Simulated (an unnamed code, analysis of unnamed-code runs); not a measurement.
# Local vibrational mode of the Na-H pair in ZnO (PBE), part 2 of 2

How near does this set-up come to the measured local vibrational mode? Subject: Na-H pair in ZnO. Set-up: PBE, 72-site cell, PBE lattice, 420 eV, k: the single point 1/4 1/4 1/4, anharmonic cut along the mode. The model is a cell of 72 host atoms with Na put on another atom's site and H put in between. The frequencies come from force constants among the defect atom and its neighbours, with the masses of the isotopes named.

unnamed code; PBE, 72-site cell, PBE lattice, 420 eV, k: the single point 1/4 1/4 1/4, anharmonic cut along the mode.

So far. Step 2 (Relaxation, charge 0): Neighbours of the added atoms: H73: O39 0.98, Zn34 2.09, Zn61 2.21 Å.

### 3. Local vibrational modes

A local mode lives on the defect and the atoms next to it, so only the sites listed in the input are displaced, which costs far fewer SCF runs than the whole cell would.

This step: plane-wave PAW DFT, PBE; finite-displacement force constants among the atoms nearest to a defect, the others at rest.

File modes/input.yaml:

```yaml
crystal:
  lattice:
    - [9.83855992, 0.0, 0.0]
    - [-4.91927996, 8.52044282, 0.0]
    - [0.0, 0.0, 10.58650211]
  atoms:
    - { symbol: Zn, position: [0.110743267, 0.222356551, 0.249067442] }
    - { symbol: Zn, position: [0.221342066, 0.110535715, 0.000105548] }
[... 25 atom lines left out ...]
    - { symbol: O, position: [0.435357571, 0.203829118, 0.436834018] }
    - { symbol: Zn, position: [0.431390175, 0.197044196, 0.751407925] }
[... 1 atom line left out ...]
    - { symbol: O, position: [0.557080387, 0.109981357, 0.687648387] }
[... 4 atom lines left out ...]
    - { symbol: O, position: [0.435619455, 0.563906167, 0.436848054] }
    - { symbol: Zn, position: [0.43183608, 0.567785551, 0.751737581] }
    - { symbol: Na, position: [0.555505013, 0.443958123, 0.508357272] }
    - { symbol: O, position: [0.555360856, 0.444342677, 0.723174008] }
[... 20 atom lines left out ...]
    - { symbol: O, position: [0.795692617, 0.564124002, 0.436957943] }
    - { symbol: Zn, position: [0.802652361, 0.56824117, 0.751258034] }
[... 1 atom line left out ...]
    - { symbol: O, position: [0.889610321, 0.442400496, 0.687636433] }
[... 7 atom lines left out ...]
    - { symbol: O, position: [0.889650015, 0.78086439, 0.687743847] }
[... 1 atom line left out ...]
    - { symbol: H, position: [0.556211382, 0.443817252, 0.815805409] }
basis:
  ecutwfc: 420
  xc_grid: 2
hamiltonian:
  xc: pbe
kpoints:
  mp_grid: { grid: [1, 1, 1], shift: [0.25, 0.25, 0.25] }
scf:
  occupations: { method: fermi_dirac, width: 0.01 }
  max_iter: 120
output: {}
checkpoint:
  read: "../relax.run"
phonons:
  supercell: [1, 1, 1]
  displaced_sites: [28, 33, 38, 60, 72]
```

The run is started by

```bash
> dft run input.yaml --threads 2 --pin off --max-ram 4710MiB --backend cpu --events-out ev --progress --plain --runs-dir out
```

Numbers of over 12 decimals in the logs are rounded to 6 here.

Output:

```text
[...]
Crystal: 73 atoms, lattice volume = 887.455 Å³
Basis set: ecut = 420 eV, 17351 PW (Γ), exchange–correlation on 144×144×144 points (8 copies of the dense FFT grid, shifted against one another)
Bands: 396, of which v1, the nominal top of the filled ones, is band 323 counted from 1 (322 counted from 0)
Symmetry: 1 space group operations
k-points: 1
[...]
Stability of the state it starts from, as read at its close in the unpolarized treatment: not read negative (Ritz values of 1 − χ₀K, real part plus size of imaginary part, from 1.1 to 1.5, by its mixing steps under no symmetry)
[...]
iter 1 solved again at ethr=2.79e-12 eV; its pass at ethr=3.10e-3 eV (dr2=1.81e-8 eV) is discarded
[...]
SCF iter   6: F=-138110.104550 eV  HF=-138110.104550 eV  |F-HF|=2.91e-11  |Δ(HF+E_count)|=    0.00e0  Δρ=1.79e-8  dr2=2.56e-12  ethr=1.00e-12  ⟨swp⟩=4.0  Hψ=1337  notcnv=0
[...]
symmetry images taken by strict's conditions (phonons.symmetry_images: auto; settled by no image being taken that strict refuses)
  force constants formed among 5 of 73 sites (Zn 28, Zn 33, O 38, Zn 60, H 72); the other 68 at rest. The modes move the named sites alone.
  the frequencies, the zero-point energy and the sums are of the block with the acoustic sum rule laid on its rows. Row sums over every site: 5.2e-3 eV/Å² at the most
  transpose residual: 1.5e-4 eV/Å²
  largest component of a force at the reference: 7.0e-3 eV/Å on a named site, 4.4e-3 eV/Å on a site at rest
  frequencies among the named sites at Γ of the cell (cm⁻¹): 109.89 156.58 167.82 175.13 186.04 202.40 232.26 237.10 240.25 331.48 331.89 340.75 726.32 742.18 3487.94
  unstable modes among the named sites: 0
  frequencies as built, with no sum rule (cm⁻¹): 109.89 156.58 167.82 175.13 186.04 202.41 232.26 237.10 240.25 331.49 331.90 340.86 726.30 742.16 3487.93
  zero-point energy: 0.475358 eV/cell   skipped modes (ω ≤ 0): 0
  not written: the harmonic force-constant file, the file of eigenvectors (these modes' are written with the force constants), the density of states and the dispersion, which are of every site
[key lines of the parts left out:]
SCF converged after 6 iterations
Free energy (F): -138110.104550 eV
Fermi energy:    7.714427 eV
```

Elapsed: 35 min, on 2 threads of Arm Neoverse V1, shared host; peak memory 2.2 GiB; 68 min of CPU time.

Read from the output:

```yaml
free_energy: -138110.1046 eV
```

The modes with the largest weight on the probed atoms (the light atom of a pair), for the masses of each isotope. Modes of the displaced atoms (local only where they lie over the host's phonons):

| isotopes | mode (cm⁻¹) | share of the defect atoms |
| --- | --- | --- |
| H | 3488 | 0.943 |
| H | 742.2 | 0.965 |
| H | 726.4 | 0.977 |
| D | 2537 | 0.891 |
| D | 534.8 | 0.923 |
| D | 520.5 | 0.941 |

### 4. Point 1 along the mode

A light atom samples the curved part of its well, so the energy is mapped along the mode and the one-dimensional Schrödinger equation solved on it.

This step: plane-wave PAW DFT, PBE; single point of a defect supercell.

File cut0/input.yaml:

```yaml
crystal:
  lattice:
    - [9.83855992, 0.0, 0.0]
    - [-4.91927996, 8.52044282, 0.0]
    - [0.0, 0.0, 10.58650211]
  atoms:
    - { symbol: Zn, position: [0.110743267, 0.222356551, 0.249067442] }
    - { symbol: Zn, position: [0.221342066, 0.110535715, 0.000105548] }
[... 25 atom lines left out ...]
    - { symbol: O, position: [0.435357571, 0.203829118, 0.436834018] }
    - { symbol: Zn, position: [0.431396079, 0.197055954, 0.751405196] }
[... 1 atom line left out ...]
    - { symbol: O, position: [0.557080387, 0.109981357, 0.687648387] }
[... 4 atom lines left out ...]
    - { symbol: O, position: [0.435619455, 0.563906167, 0.436848054] }
    - { symbol: Zn, position: [0.43183608, 0.567785551, 0.751737581] }
    - { symbol: Na, position: [0.555505013, 0.443958123, 0.508357272] }
    - { symbol: O, position: [0.555375619, 0.444333349, 0.724833783] }
[... 20 atom lines left out ...]
    - { symbol: O, position: [0.795692617, 0.564124002, 0.436957943] }
    - { symbol: Zn, position: [0.802640558, 0.568235236, 0.751255272] }
[... 1 atom line left out ...]
    - { symbol: O, position: [0.889610321, 0.442400496, 0.687636433] }
[... 7 atom lines left out ...]
    - { symbol: O, position: [0.889650015, 0.78086439, 0.687743847] }
[... 1 atom line left out ...]
    - { symbol: H, position: [0.55599842, 0.443955365, 0.788855294] }
basis:
  ecutwfc: 420
  xc_grid: 2
hamiltonian:
  xc: pbe
kpoints:
  mp_grid: { grid: [1, 1, 1], shift: [0.25, 0.25, 0.25] }
scf:
  occupations: { method: fermi_dirac, width: 0.01 }
  max_iter: 120
output:
  forces: true
checkpoint:
  read: "../relax.run"
```

Output:

```text
[...]
Warning: checkpoint.read: the run can stay near the saved state's solution: 5 site(s) moved relative to the saved geometry (max |Δs| = 2.695e-2 fractional); [...]
[...]
Crystal: 73 atoms, lattice volume = 887.455 Å³
Basis set: ecut = 420 eV, 17351 PW (Γ), exchange–correlation on 144×144×144 points (8 copies of the dense FFT grid, shifted against one another)
Bands: 396, of which v1, the nominal top of the filled ones, is band 323 counted from 1 (322 counted from 0)
Symmetry: 1 space group operations
[...]
k-points: 1
[...]
SCF iter   4: F=—  HF=-138105.574568 eV  |F-HF|=—  |Δ(HF+E_count)|=   6.13e-3  Δρ=5.34e-4  dr2=1.48e-3  ethr=3.35e-6  ⟨swp⟩=3.0  Hψ=658  notcnv=0  defer=45
automatic band count: iteration 4 solves 374 bands in place of 396: the levels show a gap, and the empty bands left out lie too high to hold charge; the band table lists the bands solved (type scf.n_extra_bands for more)
[...]
SCF converged after 10 iterations
Free energy (F): -138105.574156 eV
[...]
Internal energy: -138105.574156 eV  (E = F + TS)
E sigma→0 (E₀):  -138105.574156 eV
Fermi energy:    7.710215 eV
[...]
--- Forces (eV/Å), atoms counted from 1 ---
  atom   1  Zn     0.00179116     0.00080746    -0.00833821
  atom   2  Zn     0.02135534     0.00919710    -0.00748959
  [... 25 atoms left out ...]
  atom  28  O     -0.00002657     0.00373723     0.02075770
  atom  29  Zn    -0.00003621    -0.16871782     0.07337690
  [... 6 atoms left out ...]
  atom  36  O      0.00378228    -0.00144732     0.02045959
  atom  37  Zn    -0.14671433     0.08490519     0.06888801
  atom  38  Na    -0.00072220     0.00070075     0.04438714
  atom  39  O     -0.51672187     0.20958239   -44.72086876
  [... 20 atoms left out ...]
  atom  60  O     -0.00299995    -0.00352110     0.01899362
  atom  61  Zn     0.14635887     0.08473598     0.07848306
  [... 1 atom left out ...]
  atom  63  O     -0.02509643     0.00181098    -0.00704615
  [... 9 atoms left out ...]
  atom  73  H      0.50910615    -0.20893313    44.96386444
  max |Σ_I F_I| component: 5.21e-4 eV/Å
```

Wall time 67 s (2 threads); peak memory 2 GiB; 2.2 min of CPU time.

This step gave:

```
free energy : -138105.5742 eV
```

The series, run alike:

| run | outcome | energy less the first (eV) | moment (μB) | time |
| --- | --- | --- | --- | --- |
| point 1 along the mode | converged | 0.0000 | 0.00 | 67 s |
| point 2 along the mode | converged | -2.6410 | 0.00 | 61 s |
| point 3 along the mode | converged | -3.8129 | 0.00 | 57 s |
| point 4 along the mode | converged | -4.3837 | 0.00 | 61 s |
| point 5 along the mode | converged | -4.4287 | 0.00 | 61 s |
| point 6 along the mode | converged | -4.1888 | 0.00 | 62 s |
| point 7 along the mode | converged | -3.9026 | 0.00 | 63 s |
| point 8 along the mode | converged | -3.5478 | 0.00 | 62 s |
| point 9 along the mode | converged | -3.1899 | 0.00 | 64 s |

### 5. Anharmonic fundamental

Analysis of the runs above: one-dimensional Schroedinger equation on a polynomial through PBE energies along the local mode.

It gives:

```yaml
stretch: 3295 cm⁻¹
stretch_harmonic: 3488 cm⁻¹
```

The energy by normal coordinate:

| normal coordinate (amu½ Å) | energy (eV) |
| --- | --- |
| -0.295 | 4.53 |
| -0.216 | 1.89 |
| -0.147 | 0.718 |
| -0.074 | 0.147 |
| 0.000 | 0 |
| 0.074 | 0.102 |
| 0.147 | 0.342 |
| 0.216 | 0.628 |
| 0.295 | 0.983 |
| 0.374 | 1.34 |

### 6. What came out

| Item | Value |
| --- | --- |
| distance from the defect atom to its nearest neighbour | 0.981 Å |
| O-H stretch, 1H | 3295 cm⁻¹ |
| time of the whole chain | 49 min on 2 threads |

What this shows: O-H stretch, 1H: computed 3295 cm⁻¹, measured 3304 cm⁻¹; 9 cm⁻¹ (0 %) below the measurement. The anharmonic cut moves the O-H stretch, 1H from 3488 to 3295 cm⁻¹; a straight cut leaves out the coupling to the other modes. Only the named neighbours move, so modes near the host's band are approximate.

[Logs are printed without paths, hosts, clocks, repeated set-up lines and the standing remarks that a program may print on its own settings, such as how far it seeks lower states.]

[Hosts, paths, dates, database ids (printed as entryN), source tags and the programs' standing remarks are cut or masked in the printed files.]

[For some hosts the program warned that the k-mesh of the response run may be too coarse for force constants and the static dielectric constant; such warnings are not shown here.]
